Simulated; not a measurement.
# V_Br in KBr (Fm-3m), charge 0, part 2 of 2

One charge state (0) of a vacancy in KBr (Fm-3m), run in a cell of 54 host atoms with 1 Br taken out.

Plane-wave PAW DFT, PBEsol; relaxation and single points of a defect supercell.

So far: Set-up; Relaxation, PBEsol.

### Step 3. Single point on the relaxed structure

Level of this step: plane-wave PAW DFT, PBEsol; single point of a neutral defect supercell on the structure relaxed with PBEsol; PAW set soft_1.

Defect states can disperse in a cell of this size, so the energy is taken again at a 2×2×2 shifted mesh, on the relaxed structure. This run also reports how far each state near the gap is spread, and the spin density at the nuclei.

The sampling is now a 2×2×2 shifted mesh.

File q0_M1.point/input.yaml:

```yaml
crystal:
  checkpoint: "../q0_M1.relax.run"
  host: checkpoint
basis:
  ecutwfc: 420
  xc_grid: 2
hamiltonian:
  xc: pbesol
  pseudopotentials: { kind: paw, paw: { folder: soft_1 }, xc_functional: pbe }
kpoints:
  mp_grid: { grid: [2, 2, 2], shift: [0.5, 0.5, 0.5] }
magnetization:
  spin_polarized: true
  initial_magnetization: 1
  spin_locking: { lock_magnetization: hard }
scf:
  occupations: { method: fermi_dirac, width: 0.01 }
  max_iter: 60
output:
  forces: true
  eigenvalues: true
  charged_corrections:
    epsilon: 2.62
    static_epsilon: 5.31
    defect_position: [0.5, 0.5, 0.5]
  eigenstates: { localisation: true }
  populations: true
  efg: {}
checkpoint:
  read: "../q0_M1.relax.run"
  write: "../q0_M1.point.run"
  compress: false
  write_wavefunctions: false
  write_every: 100000
```

Command:

```sh
dft run input.yaml --threads 4 --pin off --max-ram 15073MiB --backend cpu --events-out ev --progress --plain --runs-dir out
```

Numbers of over 12 decimals in the logs are rounded to 6 here.

Log:

```text
[...]
crystal.checkpoint: the structure is that of <dir>, a `relax` run, at its step 3: its result, under pbesol at a charge of 0 e; 53 atoms read, 0 with a starting moment; crystal.structure_sha256 for this input is
[...]
Crystal: 53 atoms, lattice volume = 1896.768 Å³
Basis set: ecut = 420 eV, 37117 PW (Γ), exchange–correlation on 192×192×192 points (8 copies of the dense FFT grid, shifted against one another)
Bands: 266, of which v1, the nominal top of the filled ones, is band 213 counted from 1 (212 counted from 0)
Symmetry: 1 space group operations
[...]
k-points: 4 of 8 (time reversal used)
[...]
Stability of the state it starts from, as read at its close in the collinear treatment: not read negative (Ritz values of 1 − χ₀K, real part plus size of imaginary part, from 0.99 to 1.9, by its mixing steps under no symmetry); [...]
Starting moments: Σ|m| = 1 μB on 53 of 53 sites; this step starts from the density that it was given
[...]
iter 1 solved again at ethr=2.24e-6 eV; its pass at ethr=3.10e-3 eV (dr2=9.52e-3 eV) is discarded
[...]
SCF iter   7: F=-112171.553216 eV  HF=-112171.553216 eV  |F-HF|=4.83e-8  |Δ(HF+E_count)|=   6.94e-7  Δρ=2.09e-7 (↑1.97e-7 ↓2.09e-7)  dr2=1.63e-8  dr2_m=8.49e-11  M=1.000 μB ∫|m|=1.010 μB  ethr=1.20e-11  ⟨swp⟩=5.5  Hψ=5797  notcnv=0
SCF 1 converged in 7 iterations: F = -112171.553216 eV  dr2 = 1.63e-8
[...]
SCF converged after 7 iterations
[...]
Magnetization: 1.0000 μB (213.0000 up, 212.0000 down)
Absolute magnetization: 1.0112 μB (∫|ρ↑−ρ↓|, with the PAW one-centre terms)
[...]
Per-site moments (μB) at R_I (Å): [(0.000633482, 1.347305), (0.000377995, 1.349899), (0.000713512, 1.350180), [... 50 left out ...]
Free energy (F): -112171.553216 eV
[...]
Internal energy: -112171.553216 eV  (E = F + TS)
E sigma→0 (E₀):  -112171.553216 eV
Fermi energy:    5.117559 (↑ 5.375778, ↓ 3.141622) eV
[...]
--- Forces (eV/Å), atoms counted from 1 ---
  atom   1  K      0.00107276    -0.00165876     0.00116747
  atom   2  Br    -0.00198244    -0.00191074    -0.00143082
  [... 9 atoms left out ...]
  atom  12  Br     0.01351210     0.00152280    -0.01253944
  [... 11 atoms left out ...]
  atom  24  Br     0.00035579     0.01325724    -0.01403996
  [... 3 atoms left out ...]
  atom  28  K     -0.00193589    -0.00231079     0.03090284
  atom  29  Br     0.01016071     0.01321532     0.00105878
  [... 2 atoms left out ...]
  atom  32  K      0.00076231     0.02990189     0.00137810
  [... 1 atom left out ...]
  atom  34  K     -0.03115455    -0.00149869    -0.00049268
  [... 9 atoms left out ...]
  atom  44  K      0.02990689     0.00197478     0.00312437
  atom  45  Br    -0.00216749     0.01433859     0.01114676
  atom  46  K      0.00245709    -0.03241725     0.00050161
  [... 3 atoms left out ...]
  atom  50  K      0.00128404    -0.00255410    -0.02936438
  [... 3 atoms left out ...]
  max |Σ_I F_I| component: 2.27e-7 eV/Å
--- PAW observables at the nuclei: V_zz in 10²¹ V/m², potentials from the cell's mean, atoms counted from 1 ---
  [... 22 lines on atoms farther from the defect left out ...]
  atom  12  Br V_zz =    -0.179792   η = 0.5919   by run symmetry: allowed
            electrostatic potential = -4904.670790 V   contact ρ = 300925.782899 e/Å³   contact ρ_s (e/Å³): all electrons +0.397700, valence +0.399338
  [... 22 lines on atoms farther from the defect left out ...]
  atom  24  Br V_zz =    -0.168160   η = 0.6327   by run symmetry: allowed
[...]
atom  28  K  V_zz =    +0.630836   η = 0.0096   by run symmetry: allowed
[...]
atom  29  Br V_zz =    -0.180050   η = 0.6475   by run symmetry: allowed
[...]
atom  32  K  V_zz =    +0.623547   η = 0.0323   by run symmetry: allowed
[...]
atom  34  K  V_zz =    +0.634601   η = 0.0095   by run symmetry: allowed
[...]
atom  44  K  V_zz =    +0.625097   η = 0.0125   by run symmetry: allowed
[...]
atom  45  Br V_zz =    -0.180524   η = 0.6161   by run symmetry: allowed
[...]
atom  46  K  V_zz =    +0.629557   η = 0.0061   by run symmetry: allowed
[...]
atom  50  K  V_zz =    +0.634012   η = 0.0246   by run symmetry: allowed
[...]
--- Band table (eV; the first three rows and the last of 8) ---
[...]
[... further k-points left out ...]
--- Löwdin populations: 53 sites ---
  site symbol       q [e]    m [muB]
     0      K      8.2836     0.0020
     1     Br      7.6626     0.0004
  [... 9 atoms left out ...]
    11     Br      7.6663     0.0077
  [... 11 atoms left out ...]
    23     Br      7.6663     0.0077
  [... 3 atoms left out ...]
    27      K      8.3574     0.1116
    28     Br      7.6662     0.0077
  [... 2 atoms left out ...]
    31      K      8.3578     0.1121
  [... 1 atom left out ...]
    33      K      8.3573     0.1114
  [... 9 atoms left out ...]
    43      K      8.3577     0.1120
    44     Br      7.6662     0.0077
    45      K      8.3572     0.1113
  [... 3 atoms left out ...]
    49      K      8.3576     0.1118
  [... 3 atoms left out ...]
  spilling = 0.003845 (of n_electrons = 425.000000)
```

Elapsed: 6.4 min, on 4 threads of Arm Neoverse V1, shared host; peak memory 9 GiB.

Under PBEsol at a 2×2×2 shifted mesh the largest force component on this structure is 0.03 eV/Å.

From eigenstates.tsv, first k-point; energies on the run's zero. The participation number counts the atoms that a state is spread over, of 53; bands count from 0.

| spin | band | energy (eV) | occupation | participation | largest share on | share |
| --- | --- | --- | --- | --- | --- | --- |
| down | 206 | 0.799 | 1.00 | 25.3 | Br12 | 0.06 |
| down | 207 | 0.824 | 1.00 | 27.3 | Br2 | 0.06 |
| down | 208 | 0.824 | 1.00 | 27.3 | Br53 | 0.06 |
| down | 209 | 0.891 | 1.00 | 28.4 | Br2 | 0.05 |
| down | 210 | 0.976 | 1.00 | 28.0 | Br47 | 0.04 |
| down | 211 | 0.976 | 1.00 | 28.0 | Br51 | 0.04 |
| down | 212 | 5.301 | 0.00 | 27.9 | K32 | 0.07 |
| down | 213 | 6.105 | 0.00 | 25.1 | K32 | 0.07 |
| down | 214 | 6.670 | 0.00 | 48.9 | Br53 | 0.03 |
| down | 215 | 6.933 | 0.00 | 31.1 | K28 | 0.07 |
| down | 216 | 6.934 | 0.00 | 31.1 | K32 | 0.07 |
| up | 207 | 0.822 | 1.00 | 27.0 | Br2 | 0.06 |
| up | 208 | 0.822 | 1.00 | 27.0 | Br53 | 0.06 |
| up | 209 | 0.888 | 1.00 | 28.3 | Br2 | 0.05 |
| up | 210 | 0.974 | 1.00 | 27.9 | Br47 | 0.04 |
| up | 211 | 0.974 | 1.00 | 27.9 | Br51 | 0.04 |
| up | 212 | 4.825 | 1.00 | 11.3 | K32 | 0.12 |
| up | 213 | 5.817 | 0.00 | 46.5 | K32 | 0.04 |
| up | 214 | 6.574 | 0.00 | 42.2 | K32 | 0.04 |
| up | 215 | 6.758 | 0.00 | 19.7 | K28 | 0.11 |
| up | 216 | 6.758 | 0.00 | 19.8 | K32 | 0.10 |
| up | 217 | 6.952 | 0.00 | 45.3 | K32 | 0.04 |

Under PBEsol at the first k-point of a 2×2×2 shifted mesh, the highest filled state is spin up, spread over 11 of 53 atoms, and the lowest empty one, 0.48 eV above it, is spin down, spread over 28 of 53 atoms.

Valence electrons by atom (Löwdin), nearest atoms first, with the excess over far atoms of the same element, which can also hold differences between inequivalent host sites (the log counts sites from 0):

| atom | distance from the centre (Å) | electrons | excess |
| --- | --- | --- | --- |
| K34 | 3.31 | 8.357 | 0.075 |
| K50 | 3.31 | 8.358 | 0.075 |
| K46 | 3.31 | 8.357 | 0.075 |
| K32 | 3.31 | 8.358 | 0.075 |
| K28 | 3.31 | 8.357 | 0.075 |
| K44 | 3.31 | 8.358 | 0.075 |
| Br29 | 4.62 | 7.666 | 0.003 |
| Br24 | 4.62 | 7.666 | 0.003 |

The atoms' spheres hold 0.16 of the 1 μB, none over 0.02 μB.

Contact couplings A = (2/3) μ0 ge μB gN μN ρs / (2S h), for each element's most abundant magnetic isotope:

| atom | isotope | distance from the centre (Å) | contact spin density (e/Å³) | A (MHz) |
| --- | --- | --- | --- | --- |
| Br26 | 79Br | 4.63 | 0.407 | 67.8 |
| Br22 | 79Br | 4.63 | 0.406 | 67.7 |
| Br10 | 79Br | 4.63 | 0.406 | 67.6 |
| Br45 | 79Br | 4.62 | 0.406 | 67.6 |
| Br33 | 79Br | 4.62 | 0.406 | 67.5 |
| Br29 | 79Br | 4.62 | 0.406 | 67.5 |
| Br43 | 79Br | 4.63 | 0.399 | 66.4 |
| Br31 | 79Br | 4.63 | 0.399 | 66.4 |
| Br16 | 79Br | 4.62 | 0.398 | 66.4 |
| Br39 | 79Br | 4.62 | 0.398 | 66.3 |

From the caveats of place-levels on the PBEsol run of this state at a 2×2×2 shifted mesh, each cut to its opening words:

- charge 0 (1 μB): its alignment with the host at atomic sites is doubtful: the cell is too small to show whether the defect's potential has decayed: take a larger one

### Step 4. Results

| Item | Value |
| --- | --- |
| charge | 0 |
| total moment | 1.00 μB, locked in the input |
| energy gained in the first finished relaxation of this state as set up | 0.11 eV, from the randomly displaced start |
| largest displacement from the ideal sites | 0.04 Å |
| atoms nearest to the centre | K 3.31, K 3.31, K 3.31, K 3.31, K 3.31, K 3.31 Å |
| highest filled state at the first k-point | spin up, spread over 11 of 53 atoms |
| lowest empty state at the first k-point | 0.48 eV above it, spin down, spread over 28 of 53 atoms |
| largest contact hyperfine coupling | 68 MHz (79Br, Br26) |

**Reading.** At charge 0 the cell relaxes by 0.11 eV from its start (a figure that depends in part on that start) in its first finished relaxation; after the last one (PBEsol) atoms stand up to 0.04 Å from the ideal sites; at the first k-point the highest filled state is spread over 11 of 53 atoms and the lowest empty one lies 0.48 eV above it. place-levels (PBEsol) holds charge 0 at 1 μB, and puts (+1/0) at 3.66 eV and (0/−1) at 4.43 eV (with band filling) above the valence top, with a gap of 4.34 eV. The energy fell by 0.108 eV from the randomly displaced start; against the sites as typed, K46 ends farthest off, by 0.04 Å, once the mean shift is taken out. What this leaves open: PBEsol makes the gap too small and tends to spread out bound carriers.

[Logs are printed without paths, hosts, clocks, repeated set-up lines and the standing remarks that a program may print on its own settings, such as how far it seeks lower states.]

[Hosts, paths, dates, database ids (printed as entryN), source tags and the programs' standing remarks are cut or masked in the printed files.]

[A defect's name tells the site on which it was built; relaxed atoms can leave that site.]

[For some hosts the program warned that the k-mesh of the response run may be too coarse for force constants and the static dielectric constant; such warnings are not shown here.]
